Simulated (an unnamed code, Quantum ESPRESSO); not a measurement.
## Ba: heat capacity C_V against temperature, fitted and tested on a withheld row

This is not the structure that Ba takes at ambient pressure and room temperature (bcc); it is a model or a phase of other conditions.

System: Ba, 1 Ba in the cell, space group Fm-3m. Cell as run: a = 4.258, b = 4.258, c = 4.258 Å, angles 60.0, 60.0, 60.0°, 1 atoms.

Method: DFT LDA, scalar-relativistic, plane waves, PseudoDojo norm-conserving pseudopotentials (Quantum ESPRESSO 7.5). Settings shared by all rows: cutoff 57 Ry, 8×8×8 k-mesh, Marzari-Vanderbilt occupations, smearing width 0.02 Ry, 2×2×2 q-mesh, acoustic sum rule “crystal”, DOS mesh 13×13×13. λ is 0.32 by Gaussian broadening on the dense mesh and 0.42 by the unnamed code's sums without a broadening; neither is converged in the meshes. QE PseudoDojo and the unnamed code, library NC differ by 0.8 cm⁻¹ in the root mean square and by 1.2 cm⁻¹ at most, 1.4 % of the highest mode compared (acoustic modes at Γ left out; ph.x's values are those before the sum rule); the two use different potentials, and the cell was not relaxed for the second set. These are harmonic frequencies at zero temperature: anharmonic shifts and linewidths and thermal expansion are left out. Spin-orbit coupling is left out, which can matter for the heavy elements here.

Harmonic thermodynamic functions per atom, summed over the density of states scaled to three modes an atom; melting is ignored.

Computed values, one withheld:

```csv
temperature (K),heat capacity C_V (J/mol-atom/K)
0,0.00
50,19.93
100,23.52
200,24.58
300,?
400,24.85
500,24.88
600,24.90
700,24.91
800,24.92
900,24.92
1000,24.93
```

**Question.** Fit the rows given and predict the heat capacity C_V at temperature = 300 K.

**Law.** At high temperature the harmonic heat capacity approaches 3R as C_V = 3R (1 − Θ²/20T² + b/T⁴), a parabola in 1/T², with Θ the second-moment Debye temperature. Only rows above 0.85 × 3R are used. In symbols, C_V = c0 + c1 w + c2 w², w = 10⁴/T², with heat capacity C_V in J/mol-atom/K.

**Fit.** Least squares on 9 rows gives c0 = 24.9406, c1 = -1.452 and c2 = 0.031469.

```csv
temperature (K),w,computed,fit,computed − fit
100,1,23.52,23.520,0.000
200,0.25,24.58,24.580,0.000
400,0.0625,24.85,24.850,0.000
500,0.04,24.88,24.883,-0.003
600,0.027778,24.90,24.900,0.000
700,0.020408,24.91,24.911,-0.001
800,0.015625,24.92,24.918,0.002
900,0.012346,24.92,24.923,-0.003
1000,0.01,24.93,24.926,0.004
```

The intercept, 24.94, stands against 3R = 24.94 J/(mol K). From the linear term, Θ = √(−20 × 10⁴ c1 / c0) = 108 K.

**Prediction.** At temperature = 300 K, w = 0.11111, so the law predicts 24.780 J/mol-atom/K. The computed value is 24.78 J/mol-atom/K, within one unit of its last digit of the prediction. The row lies between fitted rows, so this is an interpolation. The miss is of the size of the rounding of the printed values.

Measured cost of this study's runs, whether or not they are used above (LDA, Ba, 1 atom, k-mesh 8×8×8, cutoff 57 Ry, q-mesh 2×2×2), on shared hosts:

| program | run | hardware | wall time |
| --- | --- | --- | --- |
| Quantum ESPRESSO's ph.x | phonons by linear response | 4 MPI ranks of Arm Neoverse V2 | 96 s |
| Quantum ESPRESSO's matdyn.x | phonon density of states, Eliashberg function | 1 thread of Arm Neoverse V2 | 1.5 s |

Each time is that of one step. Some steps read the files of earlier runs, which need not all be listed here.

[Host names and launcher messages were left out of these logs when they were recorded.]

[Logs are printed without paths, hosts, clocks, repeated set-up lines and the standing remarks that a program may print on its own settings, such as how far it seeks lower states.]

[Hosts, paths, dates, database ids (printed as entryN), source tags and the programs' standing remarks are cut or masked in the printed files.]
